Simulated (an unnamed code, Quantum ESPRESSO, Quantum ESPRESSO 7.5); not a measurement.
## Ir(100), 5 layers against a metal electrode

How does the Fermi level of Ir(100), 5 layers move as charge is added against a counter-electrode?

Main program and level: Quantum ESPRESSO 7.5; plane-wave DFT, PBE, GBRV ultrasoft pseudopotentials (geometry by the unnamed code with PAW datasets; geometry under PBE).

**What experiment says.**

“Anisotropic work function of elemental crystals” (2019, arxiv:1902.07811) quotes from earlier work for Ir (clean (100) face, which reconstructs): work function (clean (100) face, which reconstructs) 5.96 eV.

**1. The starting structure**

The cell holds 5 atoms: 5 Ir. Its edges and angles: a = 2.715 Å, b = 2.715 Å, c = 22.680 Å, α = 90.0°, β = 90.0°, γ = 90.0°. It derives from Ir. Vacuum lies along c.

**2. Relaxation with the unnamed code**

The geometry comes first, from a plane-wave PAW code, so that the later runs on this slab share one structure.

input.yaml

```yaml
crystal:
  lattice:
    - [2.7152900398, 0.0, 0.0]
    - [0.0, 2.7152900398, 0.0]
    - [0.0, 0.0, 22.68]
  atoms:
    - { symbol: Ir, position: [0.0, 0.0, 0.3306878307] }
    - { symbol: Ir, position: [0.5, 0.5, 0.4153439153] }
    - { symbol: Ir, position: [0.0, 0.0, 0.5] }
    - { symbol: Ir, position: [0.5, 0.5, 0.5846560847] }
    - { symbol: Ir, position: [0.0, 0.0, 0.6693121693] }
kpoints:
  mp_grid: { grid: [10, 10, 1] }
hamiltonian:
  xc: pbe
scf:
  occupations: { method: fermi_dirac, width: 0.1 }
  convergence: { dr2_threshold: 1.0e-08 }
efield:
  axis: 3
  dipole_correction: true
  ramp_position: 0.97
  ramp_width: 0.04
relax:
  f_tol: 0.01
  constraints: [{ sites: [0, 1, 2] }]
output:
  write_potential: true
  write_density: true
  volumetric_format: npy
```

Launch:

```
> dft run input.yaml --threads 4 --pin off --max-ram 8192MiB --backend cpu --events-out ev --progress --plain --runs-dir out
```

Numbers of over 12 decimals in the logs are rounded to 6 here.

Log:

```text
Engine: dft, aarch64-unknown-linux-gnu
Pseudopotentials: kind: paw
Pseudopotential: Ir, paw, valence charge 17, recommended cutoff 420 eV (normal), Ir.paw
Functional definition: PBE
  parameter kappa = 0.804
  parameter beta = 0.066725
  exchange = pbe_x(kappa = kappa, mu = beta*pi^2/3)
  correlation = pbe_c(beta = beta)
Crystal: 5 atoms, lattice volume = 167.215 Å³
Basis set: ecut = 420 eV, 3335 PW (Γ), exchange–correlation on 40×40×320 points (8 copies of the dense FFT grid, shifted against one another)
Bands: 51, of which v1, the nominal top of the filled ones, is band 43 counted from 1 (42 counted from 0)
Symmetry: 8 space group operations
k-points: 21 of 100
Non-local potential: Ir, projectors of the file, l = 0: 3, l = 1: 2, l = 2: 2, l = 3: 1
PAW form: soft (Blöchl's): semilocal exchange-correlation on the pseudo side does not see the compensation charge
PAW one-centre angular grid: Ir, 590 points (default); XC on 64 Gauss nodes
Initial density: superposition of atomic densities (neutral atoms: chi_scale 0, normalization atom), corrected by the library's trained network
Initial wavefunctions: pseudopotential atomic-orbital guess
Functional: x = pbe(κ = 0.804, μ = 0.219515), c = pbe(β = 0.066725)
SCF iter   1: F=—  HF=-59673.977667 eV  |F-HF|=—  |Δ(HF+E_count)|=         —  Δρ=9.81e-3  dr2=1.85e0  ethr=1.77e-3  p=0.000 e·Å  D=1.86e-4 V/Å  ΔV_dip=-0.00 eV  dr2_dipole=3.81e-5  V_vac-E_F(+/−)=5.07/5.08 eV  ⟨swp⟩=8.2  Hψ=4584  notcnv=0
efield: sawtooth ramp at fractional position 0.9700 (set: `efield.ramp_position`, or a place that a band, a saddle search or an elastic batch's reference lends), width 0.0400; the density the first Hamiltonian is built on has a dipole p = 0.000 e·Å; the dipole correction subtracts the counter field D = 1.86e-4 V/Å, which shifts the + side's vacuum level by -0.00 eV against the − side's; the planar-averaged density in the ramp window peaks in size at 3.6e-5 e/Å³
preconditioner: auto → LDOS  [metal: Δε(μ)=0.029 eV  Ē_g=6.054 eV  σ=0.100 eV  W_gap=0.07  n_scr=36 (ndim 8)  ℏωp=19.3 eV  f_vac=0.509  D(μ)=5.57/eV (n_scr^D=36)  β→1.0]
SCF iter   2: F=—  HF=-59673.935262 eV  |F-HF|=—  |Δ(HF+E_count)|=   4.24e-2  Δρ=3.10e-3  dr2=2.21e-2  ethr=1.77e-3  p=0.000 e·Å  D=1.58e-4 V/Å  ΔV_dip=-0.00 eV  dr2_dipole=3.67e-5  V_vac-E_F(+/−)=5.45/5.46 eV  ⟨swp⟩=2.0  Hψ=1305  notcnv=0  defer=7
SCF iter   3: F=—  HF=-59673.936116 eV  |F-HF|=—  |Δ(HF+E_count)|=   8.54e-4  Δρ=2.09e-3  dr2=2.12e-2  ethr=2.60e-5  p=-0.000 e·Å  D=-8.47e-6 V/Å  ΔV_dip=0.00 eV  dr2_dipole=1.93e-5  V_vac-E_F(+/−)=5.43/5.43 eV  ⟨swp⟩=3.0  Hψ=2188  notcnv=0  defer=8
SCF iter   4: F=—  HF=-59673.932268 eV  |F-HF|=—  |Δ(HF+E_count)|=   3.85e-3  Δρ=3.32e-4  dr2=4.12e-4  ethr=2.49e-5  p=0.000 e·Å  D=7.16e-6 V/Å  ΔV_dip=-0.00 eV  dr2_dipole=2.24e-6  V_vac-E_F(+/−)=5.48/5.48 eV  ⟨swp⟩=2.0  Hψ=1504  notcnv=0  defer=8
SCF iter   5: F=—  HF=-59673.932326 eV  |F-HF|=—  |Δ(HF+E_count)|=   5.81e-5  Δρ=1.76e-4  dr2=1.47e-4  ethr=4.85e-7  p=-0.000 e·Å  D=-5.80e-6 V/Å  ΔV_dip=0.00 eV  dr2_dipole=4.44e-7  V_vac-E_F(+/−)=5.52/5.52 eV  ⟨swp⟩=3.0  Hψ=1967  notcnv=0  defer=8
SCF iter   6: F=—  HF=-59673.932296 eV  |F-HF|=—  |Δ(HF+E_count)|=   3.01e-5  Δρ=5.44e-5  dr2=8.47e-6  ethr=1.73e-7  p=-0.000 e·Å  D=-6.90e-6 V/Å  ΔV_dip=0.00 eV  dr2_dipole=1.34e-7  V_vac-E_F(+/−)=5.53/5.53 eV  ⟨swp⟩=2.3  Hψ=1649  notcnv=0  defer=8
SCF iter   7: F=—  HF=-59673.932305 eV  |F-HF|=—  |Δ(HF+E_count)|=   8.98e-6  Δρ=1.65e-5  dr2=1.38e-6  ethr=9.97e-9  p=-0.000 e·Å  D=-5.45e-7 V/Å  ΔV_dip=0.00 eV  dr2_dipole=5.77e-12  V_vac-E_F(+/−)=5.53/5.53 eV  ⟨swp⟩=2.8  Hψ=1974  notcnv=0  defer=8
SCF iter   8: F=—  HF=-59673.932306 eV  |F-HF|=—  |Δ(HF+E_count)|=   4.97e-7  Δρ=4.54e-6  dr2=4.33e-8  ethr=1.62e-9  p=0.000 e·Å  D=5.27e-7 V/Å  ΔV_dip=-0.00 eV  dr2_dipole=2.22e-9  V_vac-E_F(+/−)=5.53/5.53 eV  ⟨swp⟩=2.3  Hψ=1526  notcnv=0  defer=8
SCF iter   9: F=-59673.932306 eV  HF=-59673.932306 eV  |F-HF|=1.54e-8  |Δ(HF+E_count)|=   1.09e-7  Δρ=1.29e-6  dr2=2.88e-9  ethr=1.18e-11  p=0.000 e·Å  D=4.19e-7 V/Å  ΔV_dip=-0.00 eV  dr2_dipole=3.35e-10  V_vac-E_F(+/−)=5.53/5.53 eV  ⟨swp⟩=11.0  Hψ=8260  notcnv=0
SCF 1 converged in 9 iterations: F = -59673.932306 eV  dr2 = 2.88e-9
  greatest PAW one-centre occupation: 1.000 electrons in one spin orbital (limit 2), on the Ir atom at site 2 (counted from 0), in its partial waves of l = 0
relax step   1: F+E_penalty+E_count = -59673.93230597 eV  Δ(F+E_penalty+E_count) = +0.000e0 eV  max|allowed force component| = 1.149e0 eV/Å  Δτ_max = 0.0000 Å  (9 SCF iters, accepted)
Initial density: handed on by an earlier stage of this run
Initial wavefunctions: those handed on with the density
iter 1 solved again at ethr=3.68e-4 eV; its pass at ethr=3.10e-3 eV (dr2=3.13e-1 eV) is discarded
SCF iter   1: F=—  HF=-59673.955486 eV  |F-HF|=—  |Δ(HF+E_count)|=         —  Δρ=6.84e-3  dr2=2.82e-1  ethr=3.68e-4  p=0.000 e·Å  D=1.70e-6 V/Å  ΔV_dip=-0.00 eV  dr2_dipole=1.11e-1  V_vac-E_F(+/−)=5.51/5.51 eV  ⟨swp⟩=2.0  Hψ=3829  notcnv=0  defer=8
efield: sawtooth ramp at fractional position 0.9700 (set: `efield.ramp_position`, or a place that a band, a saddle search or an elastic batch's reference lends), width 0.0400; the density the first Hamiltonian is built on has a dipole p = 0.000 e·Å; the dipole correction subtracts the counter field D = 1.70e-6 V/Å, which shifts the + side's vacuum level by -0.00 eV against the − side's; the planar-averaged density in the ramp window peaks in size at 5.4e-6 e/Å³
preconditioner: auto → LDOS  [metal: Δε(μ)=0.006 eV  Ē_g=6.152 eV  σ=0.100 eV  W_gap=0.01  n_scr=36 (ndim 8)  ℏωp=19.3 eV  f_vac=0.510  D(μ)=5.04/eV (n_scr^D=28)  β→1.0]
SCF iter   2: F=—  HF=-59673.955459 eV  |F-HF|=—  |Δ(HF+E_count)|=   2.70e-5  Δρ=3.65e-3  dr2=5.43e-2  ethr=3.32e-4  p=-0.000 e·Å  D=-2.64e-4 V/Å  ΔV_dip=0.01 eV  dr2_dipole=4.08e-3  V_vac-E_F(+/−)=5.53/5.53 eV  ⟨swp⟩=2.0  Hψ=1707  notcnv=0  defer=8
SCF iter   3: F=—  HF=-59673.942756 eV  |F-HF|=—  |Δ(HF+E_count)|=   1.27e-2  Δρ=8.42e-4  dr2=3.12e-3  ethr=6.39e-5  p=-0.002 e·Å  D=-1.65e-3 V/Å  ΔV_dip=0.04 eV  dr2_dipole=1.02e-4  V_vac-E_F(+/−)=5.56/5.53 eV  ⟨swp⟩=3.1  Hψ=2002  notcnv=0  defer=8
SCF iter   4: F=—  HF=-59673.942030 eV  |F-HF|=—  |Δ(HF+E_count)|=   7.26e-4  Δρ=2.20e-4  dr2=7.83e-5  ethr=3.67e-6  p=-0.002 e·Å  D=-1.78e-3 V/Å  ΔV_dip=0.04 eV  dr2_dipole=5.02e-6  V_vac-E_F(+/−)=5.56/5.52 eV  ⟨swp⟩=2.8  Hψ=1822  notcnv=0  defer=8
[...]
SCF iter   2: F=—  HF=-59673.976637 eV  |F-HF|=—  |Δ(HF+E_count)|=   1.14e-3  Δρ=1.65e-3  dr2=9.53e-3  ethr=8.69e-5  p=-0.002 e·Å  D=-2.32e-3 V/Å  ΔV_dip=0.05 eV  dr2_dipole=9.08e-5  V_vac-E_F(+/−)=5.58/5.52 eV  ⟨swp⟩=2.0  Hψ=1674  notcnv=0  defer=8
SCF iter   3: F=—  HF=-59673.974305 eV  |F-HF|=—  |Δ(HF+E_count)|=   2.33e-3  Δρ=4.54e-4  dr2=9.57e-4  ethr=1.12e-5  p=-0.002 e·Å  D=-1.83e-3 V/Å  ΔV_dip=0.04 eV  dr2_dipole=2.89e-5  V_vac-E_F(+/−)=5.56/5.52 eV  ⟨swp⟩=3.0  Hψ=1977  notcnv=0  defer=8
SCF iter   4: F=—  HF=-59673.974098 eV  |F-HF|=—  |Δ(HF+E_count)|=   2.07e-4  Δρ=8.45e-5  dr2=3.24e-5  ethr=1.13e-6  p=-0.002 e·Å  D=-1.82e-3 V/Å  ΔV_dip=0.04 eV  dr2_dipole=4.68e-6  V_vac-E_F(+/−)=5.56/5.52 eV  ⟨swp⟩=2.4  Hψ=1737  notcnv=0  defer=8
SCF iter   5: F=—  HF=-59673.974083 eV  |F-HF|=—  |Δ(HF+E_count)|=   1.54e-5  Δρ=2.80e-5  dr2=2.92e-6  ethr=3.82e-8  p=-0.001 e·Å  D=-1.61e-3 V/Å  ΔV_dip=0.04 eV  dr2_dipole=5.06e-7  V_vac-E_F(+/−)=5.56/5.52 eV  ⟨swp⟩=2.1  Hψ=1677  notcnv=0  defer=8
SCF iter   6: F=—  HF=-59673.974098 eV  |F-HF|=—  |Δ(HF+E_count)|=   1.54e-5  Δρ=1.20e-5  dr2=6.18e-7  ethr=3.44e-9  p=-0.001 e·Å  D=-1.52e-3 V/Å  ΔV_dip=0.03 eV  dr2_dipole=1.30e-7  V_vac-E_F(+/−)=5.56/5.52 eV  ⟨swp⟩=2.0  Hψ=1615  notcnv=0  defer=8
SCF iter   7: F=—  HF=-59673.974099 eV  |F-HF|=—  |Δ(HF+E_count)|=   4.39e-7  Δρ=4.34e-6  dr2=8.70e-8  ethr=7.27e-10  p=-0.001 e·Å  D=-1.45e-3 V/Å  ΔV_dip=0.03 eV  dr2_dipole=5.08e-9  V_vac-E_F(+/−)=5.56/5.52 eV  ⟨swp⟩=2.4  Hψ=1734  notcnv=0  defer=8
SCF iter   8: F=-59673.974099 eV  HF=-59673.974099 eV  |F-HF|=1.50e-8  |Δ(HF+E_count)|=   1.01e-8  Δρ=1.27e-6  dr2=6.19e-9  ethr=1.18e-11  p=-0.001 e·Å  D=-1.43e-3 V/Å  ΔV_dip=0.03 eV  dr2_dipole=2.45e-12  V_vac-E_F(+/−)=5.56/5.52 eV  ⟨swp⟩=8.9  Hψ=8628  notcnv=0
SCF 3 converged in 8 iterations: F = -59673.974099 eV  dr2 = 6.19e-9
relax step   3: F+E_penalty+E_count = -59673.97409873 eV  Δ(F+E_penalty+E_count) = -3.203e-2 eV  max|allowed force component| = 3.533e-2 eV/Å  Δτ_max = 0.0469 Å  (8 SCF iters, accepted)
SCF iter   1: F=—  HF=-59673.974170 eV  |F-HF|=—  |Δ(HF+E_count)|=         —  Δρ=2.52e-4  dr2=7.11e-4  ethr=7.05e-6  p=-0.001 e·Å  D=-1.43e-3 V/Å  ΔV_dip=0.03 eV  dr2_dipole=3.24e-4  V_vac-E_F(+/−)=5.56/5.53 eV  ⟨swp⟩=2.1  Hψ=1886  notcnv=0  defer=8
efield: sawtooth ramp at fractional position 0.9700 (set: `efield.ramp_position`, or a place that a band, a saddle search or an elastic batch's reference lends), width 0.0400; the density the first Hamiltonian is built on has a dipole p = -0.001 e·Å; the dipole correction subtracts the counter field D = -1.43e-3 V/Å, which shifts the + side's vacuum level by +0.03 eV against the − side's; the planar-averaged density in the ramp window peaks in size at 4.8e-6 e/Å³
preconditioner: auto → LDOS  [metal: Δε(μ)=0.037 eV  Ē_g=6.109 eV  σ=0.100 eV  W_gap=0.09  n_scr=36 (ndim 8)  ℏωp=19.3 eV  f_vac=0.509  D(μ)=5.29/eV (n_scr^D=36)  β→1.0]
SCF iter   2: F=—  HF=-59673.974169 eV  |F-HF|=—  |Δ(HF+E_count)|=   1.23e-6  Δρ=9.04e-5  dr2=2.56e-5  ethr=8.36e-7  p=-0.001 e·Å  D=-1.49e-3 V/Å  ΔV_dip=0.03 eV  dr2_dipole=2.14e-6  V_vac-E_F(+/−)=5.56/5.52 eV  ⟨swp⟩=2.0  Hψ=1562  notcnv=0  defer=8
SCF iter   3: F=—  HF=-59673.974158 eV  |F-HF|=—  |Δ(HF+E_count)|=   1.10e-5  Δρ=6.84e-5  dr2=1.81e-5  ethr=3.01e-8  p=-0.001 e·Å  D=-1.44e-3 V/Å  ΔV_dip=0.03 eV  dr2_dipole=3.32e-7  V_vac-E_F(+/−)=5.56/5.52 eV  ⟨swp⟩=2.8  Hψ=2226  notcnv=0  defer=8
SCF iter   4: F=—  HF=-59673.974133 eV  |F-HF|=—  |Δ(HF+E_count)|=   2.50e-5  Δρ=6.86e-6  dr2=2.07e-7  ethr=2.13e-8  p=-0.001 e·Å  D=-1.46e-3 V/Å  ΔV_dip=0.03 eV  dr2_dipole=7.85e-9  V_vac-E_F(+/−)=5.56/5.52 eV  ⟨swp⟩=2.4  Hψ=1773  notcnv=0  defer=8
SCF iter   5: F=—  HF=-59673.974146 eV  |F-HF|=—  |Δ(HF+E_count)|=   1.22e-5  Δρ=2.25e-6  dr2=1.37e-8  ethr=2.43e-10  p=-0.001 e·Å  D=-1.45e-3 V/Å  ΔV_dip=0.03 eV  dr2_dipole=1.01e-9  V_vac-E_F(+/−)=5.56/5.52 eV  ⟨swp⟩=2.8  Hψ=2052  notcnv=0  defer=8
SCF iter   6: F=-59673.974146 eV  HF=-59673.974146 eV  |F-HF|=1.51e-8  |Δ(HF+E_count)|=   6.18e-8  Δρ=8.92e-7  dr2=1.63e-9  ethr=1.18e-11  p=-0.001 e·Å  D=-1.44e-3 V/Å  ΔV_dip=0.03 eV  dr2_dipole=1.50e-10  V_vac-E_F(+/−)=5.56/5.52 eV  ⟨swp⟩=10.3  Hψ=7649  notcnv=0
SCF 4 converged in 6 iterations: F = -59673.974146 eV  dr2 = 1.63e-9
relax step   4: F+E_penalty+E_count = -59673.97414558 eV  Δ(F+E_penalty+E_count) = -4.685e-5 eV  max|allowed force component| = 6.427e-3 eV/Å  Δτ_max = 0.0044 Å  (6 SCF iters, accepted)
NSCF: frozen V_eff on 21 k-points
the band table was solved once a step of the walk had ended and its energy, with any forces and stress, was formed, with the checks that follow a solve (5242 applications of the Hamiltonian). They found nothing against the state; the energy, forces and stress were not computed again (output.eigenvalues in the input reference)
WARN: The output density's exchange-correlation potential varies sharply where the density is thin. Do not read a vacuum level from v_tot or v_xc, or from such a field of the output density. On a cell that repeats whose density bears no net charge and no dipole along the vacuum's axis use v_es (v_loc + v_h of the components); under efield.dipole_correction with no amplitude use v_es + v_field, which holds any externa [...]
SCF converged after 6 iterations
Free energy (F): -59673.974146 eV
Harris-Foulkes:  -59673.974146 eV  (|F-HF|=1.51e-8)
Internal energy: -59673.795349 eV  (E = F + TS)
E sigma→0 (E₀):  -59673.884747 eV
Entropy (-TS):   -0.178797 eV (-35.759 meV/atom)
Fermi energy:    7.692894 eV
Dipole field:    D = -0.001423 V/Å  (p = -0.001315 e·Å, saw-weighted, corrected)
Work function:   Φ+ = 5.5566 eV   Φ− = 5.5243 eV
Levels:          The Fermi level and band energies are counted from a zero that moves with the ramp; work functions are not
--- Per-component energies (eV) ---
  E_band       = -1919.757359
  E_kinetic    = 3109.114020
  E_local      = -118332.901043  (includes V_loc(G=0)·N_el)
  E_nonlocal   = 365.183053
  E_hartree    = 57796.622613
  E_xc         = -1335.586702
  E_vxc        = -1494.594303  (∫ρ·V_xc dr)
  E_paw        = -46117.284934  (= ΣΔE_a)
  E_vpaw       = -1159.828719  (= ΣTr[D̂ρ^β])
  E_aug_tail   = 0.000283  (compensation charges beyond the density's cutoff)
  E_efield     = 0.000001  (sawtooth field / dipole correction)
  E_vefield    = 0.028728  (∫n·V_field dr)
  E_ewald      = 44841.057359
  E_smearing   = -0.178797  (= −TS)
  E_closure    = -0.000000  (closes the sum)
  Σ components = -59673.974146   (vs F -59673.974146, Δ=0.00e0)
--- Forces (eV/Å), atoms counted from 1 ---
  atom   1  Ir    -0.00000000     0.00000000     0.66022376
  atom   2  Ir     0.00000000     0.00000000    -0.99279078
  atom   3  Ir    -0.00000000     0.00000000     0.34287819
  atom   4  Ir    -0.00000000     0.00000000    -0.00389898
  atom   5  Ir     0.00000000     0.00000000    -0.00642684
  max |Σ_I F_I| component: 1.47e-5 eV/Å
--- Band table (eV; the first three rows and the last of 21) ---
  k-point 0: bands = [... 39 lower, 6.4955, 6.7476, 7.1401, 7.8991, 7.9920, 7.9920, 8.1917, 8.5588, ... 4 higher]
  k-point 1: bands = [... 39 lower, 6.5890, 6.9435, 7.0428, 7.2344, 7.3707, 7.7964, 8.2777, 8.3266, ... 4 higher]
  k-point 2: bands = [... 39 lower, 6.5275, 6.6100, 6.8109, 6.9025, 7.1335, 7.8689, 8.1635, 8.5667, ... 4 higher]
  k-point 20: bands = [... 39 lower, 8.3603, 9.1479, 9.1954, 9.2592, 9.8362, 9.9597, 10.8360, 10.8360, ... 4 higher]
--- Relaxed structure (4 steps of the walk, 4 accepted, 0 SCFs on fresh bases) ---
  F+E_penalty+E_count = -59673.97414558 eV   max|allowed force component| = 6.427e-3 eV/Å
  atoms:
    - { symbol: Ir, position: [0.0, 0.0, 0.3306878307] }
    - { symbol: Ir, position: [0.500000, 0.500000, 0.4153439153] }
    - { symbol: Ir, position: [0.0, 0.0, 0.500000] }
    - { symbol: Ir, position: [0.500000, 0.500000, 0.587531] }
    - { symbol: Ir, position: [0, 0.0, 0.668793] }
```

Run time: 15 s. Hardware: 4 threads of Arm Neoverse V2, shared host; peak memory 0.53 GiB; 57 s of CPU time.

The steps of the relaxation:

| step | energy less that of the first step (eV) | largest force component (eV/Å) |
| --- | --- | --- |
| 1 | 0.0000 | 1.1487 |
| 2 | -0.0098 | 1.0487 |
| 3 | -0.0418 | 0.0353 |
| 4 | -0.0418 | 0.0064 |

The atoms that moved most (Å):

| atom | dx | dy | dz | length |
| --- | --- | --- | --- | --- |
| Ir4 | 0.000 | 0.000 | 0.065 | 0.065 |
| Ir5 | 0.000 | 0.000 | -0.012 | 0.012 |

Final coordinates:

```xyz
5
Lattice="2.7153 0.0000 0.0000 0.0000 2.7153 0.0000 0.0000 0.0000 22.6800" Properties=species:S:1:pos:R:3
Ir    0.0000    0.0000    7.5000
Ir    1.3576    1.3576    9.4200
Ir    0.0000    0.0000   11.3400
Ir    1.3576    1.3576   13.3252
Ir    0.0000    0.0000   15.1682
```

The relaxation lowers the energy by 8 meV an atom. Held were the atoms numbered 1, 2 and 3; the forces quoted are those on the free ones.

Read from the output:

* free energy: -59673.9741 eV
* energy at zero smearing: -59673.8847 eV
* smearing term TS: 0.1788 eV
* Fermi energy: 7.693 eV
* symmetry operations: 8
* work function of the upper face: 5.557 eV
* work function of the lower face: 5.524 eV
* dipole along the normal: -0.001315 e·Å

[end of part 1 of 5]

[Logs are printed without paths, hosts, clocks, repeated set-up lines and the standing remarks that a program may print on its own settings, such as how far it seeks lower states.]

[Hosts, paths, dates, database ids (printed as entryN), source tags and the programs' standing remarks are cut or masked in the printed files.]

[Maps of the electrostatic potential energy from the unnamed code leave out the sawtooth potential of an applied field or a dipole correction, so their vacuum need not be flat; planar profiles and work functions include it.]
